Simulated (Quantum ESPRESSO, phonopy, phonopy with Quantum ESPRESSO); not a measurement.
# AlP (F-43m): a volume series of phonon spectra, part 8 of 8

Which modes of AlP drive its thermal expansion?

Experimental results on record:
- heat capacity C_P per formula unit 42 J/mol/K and bulk modulus 86 GPa near room temperature (given in “High-Throughput Prediction of Finite-Temperature Properties using the Quasi-Harmonic Approximation”, 2016, arXiv:1603.06924)

Quantum ESPRESSO 7.5; DFT LDA, scalar-relativistic, plane waves, GBRV ultrasoft pseudopotentials.

So far. Step 21 (Self-consistent run, V/V0 0.97): The run ends at a pressure of 2.92 GPa. Step 22 (Born charges and dielectric tensor): The Born charges sum to zero within 0.053 e; the rest is removed before use. Acoustic frequencies in this log differ from zero by the error of the sum rule, which ph.x does not impose.

The database entry behind the starting cell differs from later determinations by our own check (0.1 to 0.3 % short, probably kX units), so it need not match the best structure at ambient conditions.

## (24) Phonons, V/V0 0.97

This step: DFT LDA, scalar-relativistic, plane waves, GBRV ultrasoft pseudopotentials (phonopy with Quantum ESPRESSO 4.10.0 / 7.5).

It took 7.7 min on 8 threads of Arm Neoverse V1, shared host.

No mode is imaginary beyond numerical noise along the path. The highest zone-centre mode (no LO–TO term) moved by +3.8 % for a volume change of -3.0 %.

The time given is that of the 2 pw.x runs on displaced cells behind this step.

## (25) Ground state at this cell, V/V0 1.05

A tight ground state at this cell gives the energy of this member; its pressure is the stress at this cutoff, which can carry an offset from the finite basis.

This step: DFT LDA, scalar-relativistic, plane waves, GBRV ultrasoft pseudopotentials (Quantum ESPRESSO 7.5).

System of this step: AlP. The structure is cubic, space group F-43m (No. 216). The conventional cell has a = 5.522 Å, b = 5.522 Å, c = 5.522 Å, α = 90.00°, β = 90.00°, γ = 90.00°. Nearest to Al lie 4 P at 2.39 Å. P has 4 Al at 2.39 Å nearest. Farther neighbours are not listed.

File scf.in:

```
 &control
    calculation='scf',
    prefix='x',
    outdir='./tmp',
    pseudo_dir='./pseudo',
    tprnfor=.true.,
    tstress=.true.,
 /
 &system
    ibrav=0,
    nat=2,
    ntyp=2,
    ecutwfc=30.0,
    ecutrho=180.0,
    occupations='fixed',
    nbnd=6,
 /
 &electrons
    conv_thr=1.0d-12,
    mixing_beta=0.7,
    electron_maxstep=100,
 /
ATOMIC_SPECIES
 Al     26.9815  Al.upf
 P      30.9738  P.upf
CELL_PARAMETERS angstrom
     0.000000000    2.760817861    2.760817861
     2.760817861    0.000000000    2.760817861
     2.760817861    2.760817861    0.000000000
ATOMIC_POSITIONS crystal
 Al     0.000000000   0.000000000   0.000000000
 P      0.250000000   0.250000000   0.250000000
K_POINTS automatic
 8 8 8 0 0 0
```

The run is started by

```sh
OMP_NUM_THREADS=1 mpirun -n 8 pw.x -nk 8 -in scf.in > scf.out
```

What it wrote:

```text
[banner, memory and clock lines left out]
Program PWSCF v.7.5

     Message from routine setup:
     using ibrav=0 with symmetry is DISCOURAGED, use correct ibrav instead

     G-vector sticks info

     bravais-lattice index     =            0
     lattice parameter (alat)  =       7.3782  a.u.
     unit-cell volume          =     284.0141 (a.u.)^3
     number of atoms/cell      =            2
     number of atomic types    =            2
     number of electrons       =         8.00
[...]
atom    2 type  2   force =     0.00000000   -0.00000000   -0.00000000

     Total force =     0.000000     Total SCF correction =     0.000000

     Computing stress (Cartesian axis) and pressure

          total   stress  (Ry/bohr**3)                   (kbar)     P=      -39.65
[...]
-0.00000000  -0.00026953  -0.00000000           -0.00      -39.65       -0.00
  -0.00000000  -0.00000000  -0.00026953           -0.00       -0.00      -39.65

     XML data file, charge density, pseudopotentials, collected wavefunctions
[key lines of the parts left out:]
!    total energy              =     -22.29133605 Ry
convergence has been achieved in  10 iterations
```

Run time: 1.5 s. Hardware: 8 MPI ranks; 11 s of CPU time.

The run ends at a pressure of -3.96 GPa.

## (26) Zone-centre response

In a polar crystal the Born charges and ε∞ give the long-range dipole term that a finite supercell misses. They are those of this k-mesh and were not tested on a denser one; where the gap is small they converge slowly, and the LO modes with them.

File ph.in:

```
phonons
 &inputph
    prefix='x',
    outdir='./tmp',
    fildyn='x.dyn',
    tr2_ph=1.0d-18,
    epsil=.true.,
 /
0.000000000 0.000000000 0.000000000
```

scf.in is that of step 25.

The run is started by

```sh
OMP_NUM_THREADS=1 mpirun -n 8 ph.x -nk 8 -in ph.in > ph.out
```

What it wrote:

```text
[banner, memory and clock lines left out]
Program PHONON v.7.5

     ./tmp/x.save/

     IMPORTANT: XC functional enforced from input :
     Exchange-correlation= PZ
                           (   1   1   0   0   0   0   0)
     Any further DFT definition will be discarded
     Please, verify this is what you really want

     G-vector sticks info

     Reading collected, re-writing distributed wavefunctions in ./tmp/

     Number and degeneracy of irreps per q-point
       N         xq(1)         xq(2)         xq(3)   N irreps
[...]
freq (    1) =      -0.224567 [THz] =      -7.490762 [cm-1]
     freq (    2) =      -0.224567 [THz] =      -7.490762 [cm-1]
     freq (    3) =      -0.224567 [THz] =      -7.490762 [cm-1]
     freq (    4) =      12.471131 [THz] =     415.992167 [cm-1]
     freq (    5) =      12.471131 [THz] =     415.992167 [cm-1]
     freq (    6) =      12.471131 [THz] =     415.992167 [cm-1]
 **************************************************************************

     Mode symmetry, T_d (-43m)  point group:

     freq (   1-   3) =         -7.5  [cm-1]   --> T_2  G_15 P_4   I+R
     freq (   4-   6) =        416.0  [cm-1]   --> T_2  G_15 P_4   I+R
```

Elapsed: 11 s, on 8 MPI ranks.

ε∞:

```
8.74 0.00 0.00
0.00 8.74 0.00
0.00 0.00 8.74
```

The Born charges sum to zero within 0.052 e; the rest is removed before use. Acoustic frequencies in this log differ from zero by the error of the sum rule, which ph.x does not impose.

## (27) Forces on a displaced cell

One atom (for the harmonic constants) or a pair of atoms (for the cubic ones) is moved by a few hundredths of an ångström; the forces on all atoms give a column of force constants. The threshold is tight because the forces are small.

System of this step: AlP. The cell holds 54 atoms: 27 Al and 27 P. Its edges and angles: a = 11.713 Å, b = 11.713 Å, c = 11.713 Å, α = 60.0°, β = 60.0°, γ = 60.0°. It derives from AlP, repeated 3×3×3.

File disp-00001.in:

```
 &control
    calculation='scf',
    prefix='x',
    outdir='./tmp',
    pseudo_dir='./pseudo',
    tprnfor=.true.,
    disk_io='none',
 /
 &system
    ibrav=0,
    nat=54,
    ntyp=2,
    ecutwfc=30.0,
    ecutrho=180.0,
    occupations='fixed',
    nbnd=110,
 /
 &electrons
    conv_thr=1.0d-11,
    mixing_beta=0.7,
    electron_maxstep=100,
 /
ATOMIC_SPECIES
 Al     26.9815  Al.upf
 P      30.9738  P.upf
CELL_PARAMETERS angstrom
     0.000000000    8.282453584    8.282453584
     8.282453584    0.000000000    8.282453584
     8.282453584    8.282453584    0.000000000
ATOMIC_POSITIONS crystal
 Al     0.001707481   0.000000000   0.000000000
 Al     0.333333333   0.000000000   0.000000000
 Al     0.666666667   0.000000000   0.000000000
 Al     0.000000000   0.333333333   0.000000000
 Al     0.333333333   0.333333333   0.000000000
 Al     0.666666667   0.333333333   0.000000000
 Al     0.000000000   0.666666667   0.000000000
 Al     0.333333333   0.666666667   0.000000000
 Al     0.666666667   0.666666667   0.000000000
 Al     0.000000000   0.000000000   0.333333333
 Al     0.333333333   0.000000000   0.333333333
 Al     0.666666667   0.000000000   0.333333333
 Al     0.000000000   0.333333333   0.333333333
 Al     0.333333333   0.333333333   0.333333333
 Al     0.666666667   0.333333333   0.333333333
 Al     0.000000000   0.666666667   0.333333333
 Al     0.333333333   0.666666667   0.333333333
 Al     0.666666667   0.666666667   0.333333333
 Al     0.000000000   0.000000000   0.666666667
 Al     0.333333333   0.000000000   0.666666667
 Al     0.666666667   0.000000000   0.666666667
 Al     0.000000000   0.333333333   0.666666667
 Al     0.333333333   0.333333333   0.666666667
 Al     0.666666667   0.333333333   0.666666667
 Al     0.000000000   0.666666667   0.666666667
 Al     0.333333333   0.666666667   0.666666667
 Al     0.666666667   0.666666667   0.666666667
 P      0.083333333   0.083333333   0.083333333
 P      0.416666667   0.083333333   0.083333333
 P      0.750000000   0.083333333   0.083333333
 P      0.083333333   0.416666667   0.083333333
 P      0.416666667   0.416666667   0.083333333
 P      0.750000000   0.416666667   0.083333333
 P      0.083333333   0.750000000   0.083333333
 P      0.416666667   0.750000000   0.083333333
 P      0.750000000   0.750000000   0.083333333
 P      0.083333333   0.083333333   0.416666667
 P      0.416666667   0.083333333   0.416666667
 P      0.750000000   0.083333333   0.416666667
 P      0.083333333   0.416666667   0.416666667
 P      0.416666667   0.416666667   0.416666667
 P      0.750000000   0.416666667   0.416666667
 P      0.083333333   0.750000000   0.416666667
 P      0.416666667   0.750000000   0.416666667
 P      0.750000000   0.750000000   0.416666667
 P      0.083333333   0.083333333   0.750000000
 P      0.416666667   0.083333333   0.750000000
 P      0.750000000   0.083333333   0.750000000
 P      0.083333333   0.416666667   0.750000000
 P      0.416666667   0.416666667   0.750000000
 P      0.750000000   0.416666667   0.750000000
 P      0.083333333   0.750000000   0.750000000
 P      0.416666667   0.750000000   0.750000000
 P      0.750000000   0.750000000   0.750000000
K_POINTS automatic
 2 2 2 0 0 0
```

The run is started by

```sh
OMP_NUM_THREADS=1 mpirun -n 4 pw.x -nk 4 -in disp-00001.in > disp-00001.out
```

What it wrote:

```text
[banner, memory and clock lines left out]
Program PWSCF v.7.5

     Message from routine setup:
     using ibrav=0 with symmetry is DISCOURAGED, use correct ibrav instead

     G-vector sticks info

     bravais-lattice index     =            0
     lattice parameter (alat)  =      22.1347  a.u.
     unit-cell volume          =    7668.3801 (a.u.)^3
     number of atoms/cell      =           54
     number of atomic types    =            2
     number of electrons       =       216.00
[...]
atom    1 type  1   force =    -0.00020278   -0.00547975   -0.00547975
     atom    2 type  1   force =    -0.00017026    0.00038426    0.00038426
     atom    3 type  1   force =     0.00017390    0.00037895    0.00037895
[...]
atom   53 type  2   force =     0.00003439    0.00000857    0.00000857
     atom   54 type  2   force =     0.00000017   -0.00001082   -0.00001082

     Total force =     0.009398     Total SCF correction =     0.000004
     Message from routine punch:
     Nothing written, as per user request (disk_io='none')
[key lines of the parts left out:]
!    total energy              =    -601.84941599 Ry
convergence has been achieved in  17 iterations
```

It took 9.3 min on 4 MPI ranks; 37 min of CPU time.

## (28) Phonons, V/V0 1.05

This step: DFT LDA, scalar-relativistic, plane waves, GBRV ultrasoft pseudopotentials (phonopy with Quantum ESPRESSO 4.10.0 / 7.5).

Elapsed: 9.5 min, on 8 threads; 75 min of CPU time.

No mode is imaginary beyond numerical noise along the path. The highest zone-centre mode (no LO–TO term) moved by -5.8 % for a volume change of +5.0 %.

The time given is that of the 2 pw.x runs on displaced cells behind this step.

## (29) How the modes move with volume

This step: DFT LDA, scalar-relativistic, plane waves, GBRV ultrasoft pseudopotentials (phonopy 4.10.0).

Numbers from this step:

```yaml
share_of_modes_with_a_negative_grueneisen_parameter: 0.333
```

Mean Grüneisen, by row:

```csv
T (K),heat-capacity-weighted mean,root mean square
50,-0.855,1.03
100,-0.359,1.05
200,0.245,1.143
300,0.405,1.172
500,0.491,1.188
800,0.521,1.194
```

Table of mean mode Grueneisen parameter by wavenumber:

```
wavenumber (cm⁻¹)  mean mode Grueneisen parameter
                8                               -
               25                          -0.968
               58                           -0.58
               74                          -0.848
              107                           -1.05
              123                           -1.04
              140                           -1.02
              173                          -0.475
              189                          -0.276
              205                           0.795
              238                            0.91
              255                            0.92
              288                           0.876
              304                           0.893
              320                           0.914
              353                            1.13
              370                            1.21
              386                            1.28
              419                            1.49
              436                            1.39
              468                            1.04
              485                            1.03
```

Volume series, by row:

```csv
V/V0,V (Å³/atom),pressure (GPa),E - E0 (meV/atom),gap (eV),zero-point energy (meV/atom),lowest on the path (cm⁻¹),highest at Gamma without the LO-TO term (cm⁻¹)
0.97,19.44,2.925,5.38,1.354,58.14,0,458.4
0.985,19.74,1.409,1.321,1.385,57.3,0,450
1,20.04,0.005,0,1.415,56.47,0,441.8
1.015,20.34,-1.295,1.215,1.443,55.65,0,433.9
1.03,20.64,-2.498,4.779,1.47,54.84,0,426.2
1.05,21.04,-3.965,12.85,1.505,53.77,0,416.2
```

Table of optical frequency at Gamma without the LO-TO term, mode 4 by V/V0:

```csv
V/V0,"optical frequency at Gamma without the LO-TO term, mode 4 (cm⁻¹)"
0.9700,458
0.9850,450
1.0000,442
1.0150,434
1.0300,426
1.0500,416
```

Grüneisen at points, by row:

```
point  branch  frequency (cm⁻¹)  mode Grüneisen parameter
    Γ       4             441.8                      1.21
    Γ       6               494                      1.03
    X       1             140.8                     -1.57
    X       3             360.3                      1.09
    X       4             407.6                      0.94
    X       5             408.4                      1.72
    U       1             139.3                     -1.41
    U       2             188.6                     -0.62
    U       3             330.8                      1.14
    U       4             374.4                      1.19
    U       5             412.8                      1.64
    U       6             433.7                       1.5
    K       1             139.3                     -1.41
    K       2             188.6                     -0.62
    K       3             330.8                      1.14
    K       4             374.4                      1.19
    K       5             412.8                      1.64
    K       6             433.7                       1.5
    L       1             106.1                     -1.55
    L       3             337.7                      0.45
    L       4             400.6                      1.51
    L       5             425.6                      1.45
    W       1               172                     -0.59
    W       2             173.8                      -0.9
    W       3             327.7                       1.2
    W       4             368.1                      1.06
    W       5             422.7                       1.6
    W       6             424.7                      1.61
```

## (30) Quasi-harmonic fit by phonopy

Numbers from this step:

```
volume expansion coefficient at 300 K : 8.35 1e-6/K
isothermal bulk modulus at 300 K      : 86.58 GPa
C_P at 300 K                          : 20.59 J/mol-atom/K
Grüneisen parameter at 300 K          : 0.427
```

Energy (each curve on its own zero) against volume; values in meV/atom:

```
volume (Å³/atom)  static  F at 0 K  F at 300 K  F at 900 K
          19.440    5.38      7.49        7.66        10.4
          19.741    1.32      2.59        2.76        4.56
          20.041       0      0.44        0.56        1.34
          20.342    1.22      0.84        0.86         0.5
          20.642    4.78      3.59        3.47        1.89
          21.043    12.8      10.6        10.2         6.9
```

Phonopy-qha, vinet fit of F(V) at each temperature; no electronic free energy. Qha vinet, by row:

| T (K) | fitted volume (Å³/atom) | alpha_V (1e-6/K) | B_T (GPa) | C_P (J/mol-atom/K) | Grueneisen |
| --- | --- | --- | --- | --- | --- |
| 100 | 20.14 | -2.37 | 88.23 | 8.448 | -0.2996 |
| 150 | 20.14 | 0.93 | 87.92 | 13.26 | 0.07443 |
| 200 | 20.14 | 4.23 | 87.52 | 16.75 | 0.2679 |
| 250 | 20.15 | 6.66 | 87.06 | 19.07 | 0.3689 |
| 300 | 20.15 | 8.35 | 86.58 | 20.59 | 0.4269 |
| 350 | 20.16 | 9.56 | 86.09 | 21.63 | 0.4631 |
| 400 | 20.17 | 10.46 | 85.59 | 22.36 | 0.4875 |
| 450 | 20.18 | 11.14 | 85.08 | 22.88 | 0.5049 |
| 500 | 20.2 | 11.68 | 84.58 | 23.27 | 0.5179 |
| 550 | 20.21 | 12.13 | 84.07 | 23.57 | 0.5282 |
| 600 | 20.22 | 12.5 | 83.56 | 23.81 | 0.5365 |
| 650 | 20.23 | 12.83 | 83.04 | 24 | 0.5434 |
| 700 | 20.25 | 13.12 | 82.53 | 24.16 | 0.5494 |
| 750 | 20.26 | 13.38 | 82.02 | 24.28 | 0.5546 |
| 800 | 20.27 | 13.63 | 81.51 | 24.39 | 0.5594 |
| 850 | 20.29 | 13.85 | 81 | 24.48 | 0.5637 |

The volume expansion coefficient, phonopy-qha, Vinet by temperature:

```
temperature (K)  volume expansion coefficient, phonopy-qha, Vinet (1e-6/K)
             75                                                      -2.94
            100                                                      -2.37
            125                                                      -0.88
            150                                                       0.93
            175                                                       2.68
            200                                                       4.23
            225                                                       5.55
            250                                                       6.66
            275                                                       7.58
            300                                                       8.35
            325                                                       9.01
            350                                                       9.56
            375                                                       10.0
            400                                                       10.5
            425                                                       10.8
            450                                                       11.1
            475                                                       11.4
            500                                                       11.7
            525                                                       11.9
            550                                                       12.1
            575                                                       12.3
            600                                                       12.5
            625                                                       12.7
            650                                                       12.8
            675                                                       13.0
            700                                                       13.1
            725                                                       13.2
            750                                                       13.4
            775                                                       13.5
            800                                                       13.6
            825                                                       13.7
            850                                                       13.8
            875                                                       14.0
```

The fit gives a volume expansion of 8.35 × 10⁻⁶/K at 300 K.

## (31) Outcome

```json
{"volume expansion coefficient at 300 K": "8.35 1e-6/K", "isothermal bulk modulus at 300 K": "86.58 GPa", "C_P at 300 K": "20.59 J/mol-atom/K", "Grüneisen parameter at 300 K": "0.427", "mean mode Grüneisen parameter at 300 K": "0.405"}
```

What this shows: Near room temperature AlP expands by 8.35 × 10⁻⁶/K in volume by LDA, with C_P = 20.6 J/(mol K) per mole of atoms and B_T = 86.6 GPa. At low temperature the volume shrinks on warming, because modes with negative Grüneisen parameters outweigh the rest; the coefficient turns positive near 140 K. C_P at room temperature is 83 % of the classical 3R an atom, so the stiffest modes are still partly frozen out. A measured bulk modulus near room temperature is 86 GPa (arXiv:1603.06924); the calculated 86.6 GPa differs by +1 %. The table does not say whether its value is isothermal or adiabatic. A measured heat capacity per formula unit near room temperature is 42 J/mol/K (arXiv:1603.06924); the calculated 41.2 J/mol/K differs by -2 %. The heat-capacity-weighted Grüneisen parameter goes from -0.855 at 50 K to 0.521 at 800 K; 33 % of the modes stiffen on expansion. Weighting γ by the density of states and each mode's heat capacity at 300 K, the lowest third of the frequency range (cuts at 170 and 330 cm⁻¹) pulls the cell inward, while the rest pushes it outward. Among the labelled points γ is largest for branch 5 at X (408 cm⁻¹, 1.7) and most negative for branch 1 at X (141 cm⁻¹, -1.6). The supercell is 9.6 Å across at its narrowest and was not tested against a larger one: only its own wavevectors are exact, and acoustic branches between them, with the entropy at low temperature, can be off.

[Logs are printed without paths, hosts, clocks, repeated set-up lines and the standing remarks that a program may print on its own settings, such as how far it seeks lower states.]

[Hosts, paths, dates, database ids (printed as entryN), source tags and the programs' standing remarks are cut or masked in the printed files.]

[A step with changed settings may run another functional than the one named; its input shows which.]

[Of the runs on displaced cells, only some may be shown.]
